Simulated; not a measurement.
# TaC (Fm-3m): optical mode 2 T1u, singlet against strain, fitted and tested on a withheld row

The database entry behind the starting cell differs from later determinations by our own check (0.1 to 0.3 % short, probably kX units), so it need not match the best structure at ambient conditions.

System: TaC (Fm-3m), 1 C and 1 Ta in the cell. From the study “TaC (Fm-3m): modes against biaxial strain in the (001) plane”.

Method: DFT PBEsol, scalar-relativistic, plane waves, PAW; PAW set soft_1. Settings shared by all rows: cutoff 420 eV, 16×16×16 k-mesh. These are harmonic frequencies at zero temperature: anharmonic shifts, linewidths and thermal expansion are left out. Spin-orbit coupling is left out, which can matter for the heavy elements here. The runs are without spin polarisation, although the cell has an odd electron count. The PAW files were made for PBE; the program adapts parts of them to the functional of the run, but their partial waves stay those of PBE, an approximation that was not tested in this session. Only the zone centre was solved, so an instability at another wavevector cannot show here.

Optical modes are counted from below at rest and tracked from member to member by their patterns, and modes that stay within 0.3 cm⁻¹ of each other stand once; labels, where given, are those at rest; the edges not held and the atoms are relaxed in each cell; all runs use 16×16×16 k points and Methfessel-Paxton smearing of 0.2 eV.

The table, with one value held back:

```csv
strain (%),"optical mode 2 T1u, singlet (cm⁻¹)"
-4,?
-3,511.9
-2,532.3
-1,550.2
0,564.9
1,576.3
2,585.3
3,593.2
4,600.5
```

Q: Choose a law, fit it, and give the withheld optical mode 2 T1u, singlet (strain = -4 %).

**Law.** A mode that keeps its pattern shifts smoothly with strain, linearly at first; a cubic holds the slope and its change. In symbols, ω = c0 + c1 x + c2 x² + c3 x³, x in %, with optical mode 2 T1u, singlet in cm⁻¹.

**Fit.** Least squares on 8 rows gives c0 = 564.491, c1 = 12.821, c2 = -1.3273 and c3 = 0.090404.

```csv
strain (%),computed,fit,computed − fit
-3,511.9,511.64,0.26
-2,532.3,532.82,-0.52
-1,550.2,550.25,-0.05
0,564.9,564.49,0.41
1,576.3,576.08,0.22
2,585.3,585.55,-0.25
3,593.2,593.45,-0.25
4,600.5,600.32,0.18
```

At zero strain the mode shifts by 12.8 cm⁻¹, or 2.27 %, for each percent of strain.

**Prediction.** At strain = -4 % the law predicts 486.18 cm⁻¹. The computed value is 488.4 cm⁻¹, 2.22 above the prediction (0.5 % of it). The row lies beyond the fitted rows, so this is an extrapolation. The miss is 7.4 times the rms residual of the fit, 0.30.

So the prediction fails: the law follows the fitted rows but not this one.

Wall times in the study that this comes from, which may hold more runs than are used here (PBEsol, TaC, 2 atoms, k-mesh 16×16×16, cutoff 420 eV), all on 4 threads of Arm Neoverse V1, shared host:

| run | runs | wall time |
| --- | --- | --- |
| cell relaxation | 10 | 3.4 to 10 s each |
| DFPT phonons | 9 | 9.6 to 24 s each |

[Logs are printed without paths, hosts, clocks, repeated set-up lines and the standing remarks that a program may print on its own settings, such as how far it seeks lower states.]

[Hosts, paths, dates, database ids (printed as entryN), source tags and the programs' standing remarks are cut or masked in the printed files.]
